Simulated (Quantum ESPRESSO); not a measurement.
Records of electronic-structure calculations.

```json
{"subject": "CaO (Lime): zone-centre phonons", "lattice_ang": [[-2.4159, 0.0, 2.4159], [0.0, 2.4159, 2.4159], [-2.4159, 2.4159, 0.0]], "atoms": [["Ca", 0.0, 0.0, 0.0], ["O", 0.5, 0.5, 0.5]], "method": "DFT PBE, scalar-relativistic, plane waves, GBRV ultrasoft pseudopotentials", "program": "Quantum ESPRESSO 7.5", "settings_of_one_run": "cutoff 55 Ry, 8×8×8 k-mesh, fixed occupations, response threshold 1.00e-18, field response on, q point (0, 0, 0)", "notes": "These are harmonic frequencies at zero temperature: anharmonic shifts and linewidths and thermal expansion are left out.", "results": {"space_group_after_relaxation": "Fm-3m", "volume_per_atom": "14.1 Å³", "gap_on_the_k_mesh": "3.67 eV", "highest_optical_zone_centre_mode_no_lo_to_term": "255.8 cm⁻¹", "highest_mode_moved_by_the_lo_to_term": "537.5 cm⁻¹", "mean_high_frequency_dielectric_constant": "3.78", "largest_born_charge_in_size_third_of_the_trace": "2.35 e", "mean_static_dielectric_constant": "16.7", "imaginary_optical_modes_at_the_zone_centre_no_q_mesh_in_this_session": "none"}}
```

Wall times in the study that this comes from, which may hold more runs than are used here (PBE, CaO, 2 atoms), on shared hosts:

| program | run | k-mesh | cutoff | hardware | runs | wall time |
| --- | --- | --- | --- | --- | --- | --- |
| Quantum ESPRESSO's pw.x | SCF | 6×6×6 | 55 Ry | 4 MPI ranks of Arm Neoverse V1 | 1 | 2.8 s |
| Quantum ESPRESSO's pw.x | cell relaxation | 8×8×8 | 66 Ry | 4 MPI ranks of Arm Neoverse V1 | 1 | 24 s |
| Quantum ESPRESSO's pw.x | SCF | 8×8×8 | 55 Ry | 4 MPI ranks of Arm Neoverse V1 | 6 | 4.7 to 5 s each |
| Quantum ESPRESSO's ph.x | phonons by linear response | 8×8×8 | 55 Ry | 4 MPI ranks of Arm Neoverse V1 | 5 | 49 to 58 s each |
| Quantum ESPRESSO's dynmat.x | zone-centre modes, IR and Raman | 8×8×8 | 55 Ry | 1 thread of Arm Neoverse V1 | 2 | 0.47 s each |

Each time is that of one step. Some steps read the files of earlier runs, which need not all be listed here.

[Host names and launcher messages were left out of these logs when they were recorded.]

[Logs are printed without paths, hosts, clocks, repeated set-up lines and the standing remarks that a program may print on its own settings, such as how far it seeks lower states.]

[Hosts, paths, dates, database ids (printed as entryN), source tags and the programs' standing remarks are cut or masked in the printed files.]
